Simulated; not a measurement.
**Angle-resolved view of the (110) face of fcc Al (8-atom slab)**

Aim: the bands that angle-resolved photoemission would see on the (110) face of fcc Al (8-atom slab), and the vacuum level.

Measurements to set the runs against:
- Work function, clean Al(110): 4.28 eV (quoted literature experimental value). Quoted in “Microstructure, Corrosion and Mechanical Properties of TiC Particles/Al-5Mg Composite Fillers for Tungsten Arc Welding of 5083 Aluminum Alloy”, 2019, pmc:6766326.

Program: an electronic-structure code. Level of theory: DFT, PBEsol, plane-wave PAW, default files, scalar-relativistic. Results are calculated unless marked as measured.

Report form: the programs' logs are mostly left out.

**1. The structure**

It takes space group Fm-3m (No. 225, cubic). The conventional cell has a = 4.050 Å, b = 4.050 Å, c = 4.050 Å, α = 90.00°, β = 90.00°, γ = 90.00°. Nearest to Al lie 12 Al at 2.86 Å.

**2. The crystal that the slab is cut from**

The crystal itself, as given and without relaxation, is the reference for what the surface changes.

Contents of input.yaml:

```yaml
crystal:
  lattice:
    - [0.0, 2.024805, 2.024805]
    - [2.024805, 0.0, 2.024805]
    - [2.024805, 2.024805, 0.0]
  atoms:
    - { symbol: Al, position: [0.0, 0.0, 0.0] }
kpoints:
  mp_grid: { grid: [10, 10, 10] }
scf:
  occupations: { method: fermi_dirac, width: 0.05 }
  n_extra_bands: 4
hamiltonian:
  xc: pbesol
  pseudopotentials: { kind: paw }
output:
  forces: true
  stress: true
```

The run is started by

```console
> dft run input.yaml --threads 8 --pin off --max-ram 23552MiB --backend cpu --events-out ev --progress --plain --runs-dir out
```

Wall time 0.76 s (8 threads of Arm Neoverse V1, shared host); peak memory 0.25 GiB; 1.2 s of CPU time.

Numbers from this step:

```
free energy             : -524.5291 eV
energy at zero smearing : -524.5254 eV
smearing term TS        : 0.007373 eV
Fermi energy            : 7.948 eV
symmetry operations     : 48
pressure                : -2.025 GPa
```

At -2.0 GPa the cell is away from the equilibrium volume of this level: left free, it would shrink.

**3. Relaxation**

System of this step: Al. The cell holds 8 atoms: 8 Al. Its edges and angles: a = 4.050 Å, b = 2.864 Å, c = 26.022 Å, α = 90.0°, β = 90.0°, γ = 90.0°. It derives from Al. How the cell was made: stoichiometric; both faces alike. Regions: L1, 1 atom (1 Al); L2, 1 atom (1 Al); L3, 1 atom (1 Al); mid, 2 atoms (2 Al); rest, 3 atoms (3 Al). Vacuum lies along c.

Levels and vacuum steps follow bond lengths, so the atoms are relaxed first. 2 atoms are held to stand for the bulk.

Contents of input.yaml:

```yaml
crystal:
  lattice:
    - [4.04961, 0.0, 0.0]
    - [0.0, 2.8635066922, 0.0]
    - [0.0, 0.0, 26.0222734226]
  atoms:
    - { symbol: Al, position: [1.0, 0.0, 0.692571057] }
    - { symbol: Al, position: [0.5, 0.5, 0.637550755] }
    - { symbol: Al, position: [1.0, 0.0, 0.582530453] }
    - { symbol: Al, position: [0.5, 0.5, 0.527510151] }
    - { symbol: Al, position: [1.0, 0.0, 0.472489849] }
    - { symbol: Al, position: [0.5, 0.5, 0.417469547] }
    - { symbol: Al, position: [1.0, 0.0, 0.362449245] }
    - { symbol: Al, position: [0.5, 0.5, 0.307428943] }
kpoints:
  mp_grid: { grid: [8, 10, 1] }
scf:
  occupations: { method: fermi_dirac, width: 0.05 }
  n_extra_bands: 8
hamiltonian:
  xc: pbesol
  pseudopotentials: { kind: paw }
output:
  forces: true
  write_potential: true
  volumetric_format: []
relax:
  f_tol: 0.03
  max_steps: 45
  constraints: [{ sites: [3, 4] }]
```

The job ended after 5.2 s (8 threads; peak memory 0.78 GiB; 37 s of CPU time).

Step by step:

```
step  energy less that of the first step (eV)  largest force component (eV/Å)
   1                                   0.0000                          0.2616
   2                                  -0.0271                          0.0869
   3                                  -0.0292                          0.0029
```

Forces are held to the 8 operations that the run works with; a distortion that breaks them can't arise in this run.

The atoms that moved most (Å):

```
atom     dx     dy      dz  length
 Al7  0.000  0.000  -0.060   0.060
 Al2  0.000  0.000   0.060   0.060
 Al8  0.000  0.000   0.051   0.051
 Al1  0.000  0.000  -0.051   0.051
 Al6  0.000  0.000  -0.019   0.019
 Al3  0.000  0.000   0.019   0.019
```

Numbers from this step:

```
free energy               : -4194.7396 eV
energy at zero smearing   : -4194.7275 eV
smearing term TS          : 0.02425 eV
Fermi energy              : 1.164 eV
symmetry operations       : 8
work function, upper face : 4.179 eV
work function, lower face : 4.179 eV
```

The relaxation ends 3.7 meV an atom lower, with a largest force component of 0.0029 eV/Å on the free atoms.

**4. Bands by layer**

The main run: bands along the zone's path, each state's share in the top and middle regions, the DOS and the planar potential.

Contents of input.yaml:

```yaml
crystal:
  lattice:
    - [4.04961, 0.0, 0.0]
    - [0.0, 2.8635066922, 0.0]
    - [0.0, 0.0, 26.0222734226]
  atoms:
    - { symbol: Al, position: [1.0, 0.0, 0.690595128] }
    - { symbol: Al, position: [0.5, 0.5, 0.63985087] }
    - { symbol: Al, position: [1.0, 0.0, 0.5832447512] }
    - { symbol: Al, position: [0.5, 0.5, 0.527510151] }
    - { symbol: Al, position: [1.0, 0.0, 0.472489849] }
    - { symbol: Al, position: [0.5, 0.5, 0.4167552488] }
    - { symbol: Al, position: [1.0, 0.0, 0.36014913] }
    - { symbol: Al, position: [0.5, 0.5, 0.309404872] }
kpoints:
  mp_grid: { grid: [10, 14, 1] }
scf:
  occupations: { method: fermi_dirac, width: 0.05 }
  n_extra_bands: 10
hamiltonian:
  xc: pbesol
  pseudopotentials: { kind: paw }
output:
  forces: true
  write_potential: true
  volumetric_format: []
  dos:
    projected: true
    de: 0.05
    e_range: [-30, 12]
    method: { smearing: { sigma: 0.15, scheme: gaussian } }
  eigenstates:
    kpoints:
      - [0.5, 0.0, 0.0]
      - [0.45, 0.0, 0.0]
      - [0.4, 0.0, 0.0]
      - [0.35, 0.0, 0.0]
      - [0.3, 0.0, 0.0]
      - [0.25, 0.0, 0.0]
      # [... 40 more points ...]
      - [0.5, 0.07142857, 0.0]
      - [0.5, 0.03571429, 0.0]
    e_range: [-8.0, 4.0]
    unfold:
      supercell_matrix: [[1, 0, 0], [0, 1, 0], [0, 0, 1]]
      layers:
        axis: 3
        edges: [0.15569, 0.388452, 0.420953, 0.579047, 0.611548, 0.844309]
```

The job ended after 6.7 s (8 threads; peak memory 0.92 GiB; 46 s of CPU time).

Numbers from this step:

| Property | Result |
| --- | --- |
| free energy | -4194.7031 eV |
| energy at zero smearing | -4194.6878 eV |
| smearing term TS | 0.03078 eV |
| Fermi energy | 1.152 eV |
| zero of energy | Fermi level |
| share of occupied states in no projected shell | 0.0153 of the occupied states in the window |
| DOS at the Fermi level | 3.885 states/eV/cell |
| work function, upper face | 4.181 eV |
| work function, lower face | 4.181 eV |

A(k,E), total over k along the path and E. Zero: Fermi level.

Values in eV⁻¹, 12 rows by 16 columns, each cell a mean:
```
0.2 0.7 1.5 1.2 1.4 2.2 2.3 3.0 2.0 1.7 1.5 1.3 1.8 2.7 0.5 0.1
1.9 1.7 1.9 1.3 2.2 3.1 3.1 2.8 4.5 3.2 1.7 2.3 2.2 2.2 1.9 2.1
0.2 0.1 1.7 2.3 1.6 3.1 2.8 1.6 1.4 1.7 3.1 1.5 1.9 2.0 0.1 0.1
0.8 1.7 1.3 1.8 2.6 2.9 2.4 1.4 2.3 4.5 1.6 1.9 3.1 1.4 2.0 0.3
1.5 0.6 1.0 2.7 2.6 2.0 1.0 1.0 0.5 1.8 2.0 2.3 3.2 0.4 0.4 2.1
0.4 0.8 1.0 1.6 1.6 1.6 1.5 1.0 0.2 2.0 3.8 3.1 2.0 2.0 0.4 0.1
1.3 1.3 1.9 1.7 1.2 0.4 1.4 1.2 2.2 0.9 3.2 3.9 1.7 0.3 2.0 2.3
1.0 0.8 1.0 0.1 0.1 0.6 1.1 1.4 0.3 2.1 2.3 4.1 1.0 1.8 0.2 0.1
1.4 1.8 1.4 0.2 0.8 0.7 0.6 1.8 2.1 1.3 2.6 1.9 1.9 0.5 2.0 2.2
1.0 1.2 0.6 1.0 0.3 0.2 0.6 1.5 2.4 3.0 1.1 0.5 2.2 2.0 0.3 0.3
1.7 1.9 0.2 0.1 0.3 0.9 0.5 1.3 2.2 0.6 0.0 0.0 1.7 1.9 2.0 2.2
1.7 0.4 1.0 1.1 0.9 0.2 0.8 1.0 0.1 0.0 0.0 0.0 0.1 2.4 2.2 0.6
```
Columns: k along the path (Å⁻¹) from 0 to 3.75; rows upwards: E (eV) from -7.7 to 2.44.

A(k,E), top over k along the path and E. Zero: Fermi level.

Values in eV⁻¹, 12 rows by 16 columns, each cell a mean:
```
0.06 0.20 0.38 0.30 0.37 0.59 0.66 0.68 0.58 0.50 0.49 0.40 0.49 0.80 0.14 0.03
0.60 0.54 0.51 0.38 0.59 0.93 0.79 0.68 1.16 0.99 0.52 0.68 0.74 0.54 0.58 0.66
0.06 0.04 0.43 0.65 0.48 0.81 0.75 0.38 0.27 0.48 0.89 0.44 0.59 0.47 0.02 0.03
0.26 0.49 0.33 0.49 0.71 0.73 0.63 0.39 0.59 1.15 0.47 0.56 0.82 0.39 0.60 0.09
0.45 0.16 0.31 0.70 0.64 0.44 0.23 0.26 0.14 0.36 0.55 0.62 0.74 0.10 0.14 0.66
0.13 0.24 0.28 0.38 0.30 0.36 0.43 0.29 0.04 0.47 0.98 0.82 0.41 0.54 0.10 0.02
0.38 0.39 0.60 0.45 0.38 0.12 0.33 0.35 0.58 0.23 0.73 1.00 0.41 0.08 0.54 0.64
0.25 0.23 0.21 0.04 0.02 0.15 0.23 0.34 0.09 0.62 0.59 0.89 0.29 0.45 0.05 0.03
0.36 0.51 0.30 0.05 0.23 0.19 0.13 0.43 0.63 0.38 0.54 0.34 0.57 0.13 0.52 0.55
0.27 0.28 0.15 0.27 0.08 0.05 0.15 0.36 0.66 0.56 0.14 0.07 0.49 0.60 0.08 0.07
0.50 0.43 0.04 0.01 0.08 0.22 0.17 0.31 0.27 0.08 0.01 0.01 0.27 0.51 0.62 0.67
0.46 0.07 0.26 0.28 0.22 0.07 0.24 0.17 0.01 0.01 0.00 0.00 0.02 0.42 0.61 0.16
```
Columns: k along the path (Å⁻¹) from 0 to 3.75; rows upwards: E (eV) from -7.7 to 2.44.

A(k,E), middle over k along the path and E. Zero: Fermi level.

Ten even steps from '0' (0.01 eV⁻¹) to '9' (2.21 eV⁻¹), each cell a mean:
```
000111333153228133000014031000
011322000224363312441242255000
212221112542454975503214231443
121042444434714534042230240001
000013331127242162231003610000
000015000384430044434332630000
022211223532420035401213514100
401113468453211326142245000354
121013541133011002624428200000
000111111325200000585472220000
011201244220022003733463021000
103212211201211563065574002320
311123221000411000086721300024
020112000001111000518430330000
021130000010051146115912033000
112110000100022520136623103620
411331111000222002291061400046
020300000002014334900033030000
033000000010012788000015114100
404200000210102410000003620465
122132233001003000000000532000
150000100002030000000000073310
```
Columns: k along the path (Å⁻¹) from 0 to 3.75; rows upwards: E (eV) from -7.7 to 2.44.

Peaks of A(k,E) at the labelled points: for each region the eleven nearest the zero at most, each over 6 % of that point's highest, and the highest may be left out; weight and spread sum the levels within three half widths or 0.3 eV, so near peaks share levels. Peaks of the spectral function, the first 40 of 93 rows:

```
point  weight on  E (eV)  A (1/eV)  weight near the peak  rms spread of levels (eV)
    X      total   -6.74     12.67                     2                          0
    X      total   -5.08     12.76                     2                          0
    X      total    -3.2     12.74                     2                          0
    X      total    -1.1      12.7                     2                          0
    X      total    1.14     12.27                     2                          0
    X        top   -6.74     3.872                 0.611                          0
    X        top   -5.08     3.227                 0.506                          0
    X        top    -3.2     3.536                 0.555                          0
    X        top    -1.1     3.933                 0.619                          0
    X        top    1.14     3.878                 0.632                          0
    X     middle   -6.74     4.362                 0.689                          0
    X     middle   -5.08     4.991                 0.783                          0
    X     middle    -3.2     3.149                 0.494                          0
    X     middle    -1.1     3.675                 0.579                          0
    X     middle    1.14      3.36                 0.548                          0
    Γ      total   -2.62     6.382                     1                          0
    Γ      total      -2     6.508                     1                          0
    Γ      total    -1.3     12.94                     2                          0
    Γ      total   -0.94     6.676                     1                          0
    Γ      total   -0.58     6.598                     1                          0
    Γ      total    0.38     6.517                     2                      0.143
    Γ      total    0.66     6.701                     2                      0.143
    Γ      total    1.04     6.477                     1                          0
    Γ      total    2.28     6.474                     1                          0
    Γ        top   -2.62     0.761                 0.116                          0
    Γ        top      -2     1.915                 0.296                          0
    Γ        top    -1.3     2.888                 0.444                          0
    Γ        top   -0.94     2.051                 0.311                          0
    Γ        top   -0.58     1.827                 0.277                          0
    Γ        top    0.38     2.141                 0.572                      0.141
    Γ        top    0.66     1.633                 0.572                      0.141
    Γ        top    1.04     1.978                 0.307                          0
    Γ        top    2.28     1.566                 0.241                          0
    Γ     middle   -2.62      3.74                 0.592                          0
    Γ     middle      -2     1.176                 0.175                          0
    Γ     middle    -1.3     5.571                 0.865                          0
    Γ     middle   -0.94     2.308                 0.346                          0
    Γ     middle   -0.58     1.347                 0.199                          0
    Γ     middle    0.38     1.705                 0.671                      0.139
    Γ     middle    0.66     2.732                 0.671                      0.139
```

The DOS has structure finer than the step of the table below, so its rows give means over 0.5 eV, whole bins alone (the curve runs from -12.6 to 2.17 eV). Peaks (eV: height): total -4.33: 3.63, -2.92: 4.24, -1.23: 3.93, -0.62: 3.83, -0.12: 4.03, 1.07: 4.96, 2.08: 4.91; Al 3p -2.92: 2.90, -1.82: 2.55, -1.23: 2.70, -0.62: 2.61, -0.12: 2.66, 1.07: 3.41, 2.08: 3.20; Al 3s -4.33: 1.29, -2.92: 1.27, -1.23: 1.10, -0.82: 1.12, -0.12: 1.18, 1.07: 1.23, 1.98: 1.24.

Table of DOS by E, zero at the Fermi level; means over each step; values in states/eV/cell:

```
E (eV)   total   Al 3p   Al 3s
 -11.5       0       0  1.4e-6
 -11.0  0.0710  0.0135  0.0574
 -10.5   0.476   0.156   0.320
 -10.0   0.841   0.395   0.445
  -9.5   0.971   0.534   0.436
  -9.0    1.13   0.663   0.465
  -8.5    1.67    1.03   0.637
  -8.0    1.41   0.890   0.512
  -7.5    1.65    1.07   0.572
  -7.0    1.87    1.19   0.664
  -6.5    2.19    1.42   0.759
  -6.0    1.88    1.24   0.638
  -5.5    2.29    1.48   0.787
  -5.0    2.45    1.56   0.875
  -4.5    2.85    1.81    1.01
  -4.0    2.25    1.43   0.802
  -3.5    2.69    1.84   0.823
  -3.0    3.53    2.41    1.07
  -2.5    3.12    2.33   0.742
  -2.0    3.09    2.30   0.740
  -1.5    2.85    2.08   0.702
  -1.0    3.48    2.35    1.01
  -0.5    3.34    2.22   0.990
   0.0    3.85    2.54    1.12
   0.5    3.21    2.05   0.971
   1.0    4.30    2.87    1.16
   1.5    3.68    2.53   0.899
```

Sums over each group's atoms; a table of it gives point samples, which can step over narrow peaks. The DOS of the group by E, zero at the Fermi level; 7 of 10 lines; values in states/eV:

```
E (eV)  other layers: Al 3p  middle: Al 3p  other layers: Al 3s  layer 2: Al 3p  layer 3: Al 3p  layer 1: Al 3p  middle: Al 3s
 -11.5                    0              0                    0               0               0               0              0
 -11.0              0.00170         6.1e-4              0.00634          6.4e-4          4.6e-4          6.0e-4        0.00875
 -10.5               0.0554         0.0494               0.0975          0.0196          0.0224          0.0134          0.138
 -10.0                0.133          0.185                0.189          0.0395          0.0614          0.0322          0.134
  -9.5                0.164          0.177                0.162          0.0552          0.0702          0.0387         0.0906
  -9.0                0.233          0.198                0.175          0.0764           0.111          0.0452          0.111
  -8.5                0.414          0.320                0.266           0.143           0.193          0.0776          0.175
  -8.0                0.304          0.192                0.174           0.105           0.136          0.0625          0.118
  -7.5                0.382          0.274                0.194           0.141           0.169          0.0722          0.163
  -7.0                0.383          0.278                0.231           0.169           0.149          0.0656          0.125
  -6.5                0.512          0.378                0.293           0.210           0.195           0.108          0.168
  -6.0                0.409          0.400                0.251           0.161           0.165          0.0834          0.130
  -5.5                0.577          0.372                0.316           0.236           0.201           0.139          0.180
  -5.0                0.601          0.515                0.369           0.262           0.210           0.128          0.225
  -4.5                0.662          0.481                0.391           0.279           0.204           0.178          0.218
  -4.0                0.419          0.283                0.280           0.161           0.135           0.124          0.129
  -3.5                0.658          0.495                0.302           0.259           0.225           0.174          0.211
  -3.0                 1.01          0.591                0.451           0.332           0.329           0.352          0.257
  -2.5                0.909          0.577                0.306           0.300           0.277           0.332          0.123
  -2.0                0.876          0.598                0.298           0.262           0.283           0.330          0.188
  -1.5                0.749          0.451                0.245           0.229           0.249           0.271          0.169
  -1.0                0.840          0.473                0.342           0.237           0.229           0.373          0.273
  -0.5                0.844          0.532                0.368           0.216           0.226           0.402          0.256
   0.0                 1.01          0.571                0.423           0.276           0.316           0.414          0.272
   0.5                0.760          0.483                0.351           0.233           0.236           0.291          0.238
   1.0                 1.26          0.604                0.471           0.378           0.320           0.562          0.258
   1.5                 1.01          0.442                0.338           0.236           0.249           0.528          0.183
   2.0                 1.21          0.677                0.421           0.339           0.342           0.532          0.378
```

This run's widths, added to any smearing of the DOS itself: Gaussian 0.3 eV, Lorentzian 0.05 eV plus 0.03 an eV of depth. The intensity by binding energy, zero at the Fermi level; values in % of the maximum within 13 eV:

```
binding energy (eV)  21.2 eV  60 eV  150 eV  1486.7 eV  5950 eV
                 -1     1.22   1.20    1.21       1.22     1.22
                  0     54.7   54.5    54.4       54.6     54.6
                  1     94.3   94.6    94.7       94.2     94.1
                  2     76.2   84.0    84.0       74.6     71.9
                  3     98.1   97.0    97.4       97.8     97.7
                  4     74.3   66.9    67.9       75.1     76.9
                  5     79.0   70.2    71.6       80.0     82.0
                  6     61.2   55.2    56.5       61.8     63.0
                  7     58.8   51.9    53.2       59.6     61.0
                  8     47.1   40.7    42.0       48.0     49.4
                  9     41.1   33.1    34.4       42.3     44.3
                 10     33.3   23.2    24.6       34.9     37.5
                 11     8.28   5.16    5.56       8.84     9.68
                 12        -   1.10    1.15       1.54     1.64
```

[end of part 1 of 3]

[Logs are printed without paths, hosts, clocks, repeated set-up lines and the standing remarks that a program may print on its own settings, such as how far it seeks lower states.]

[Hosts, paths, dates, database ids (printed as entryN), source tags and the programs' standing remarks are cut or masked in the printed files.]

[Maps of the electrostatic potential energy from the program leave out the sawtooth potential of an applied field or a dipole correction, so their vacuum need not be flat; work functions include it.]
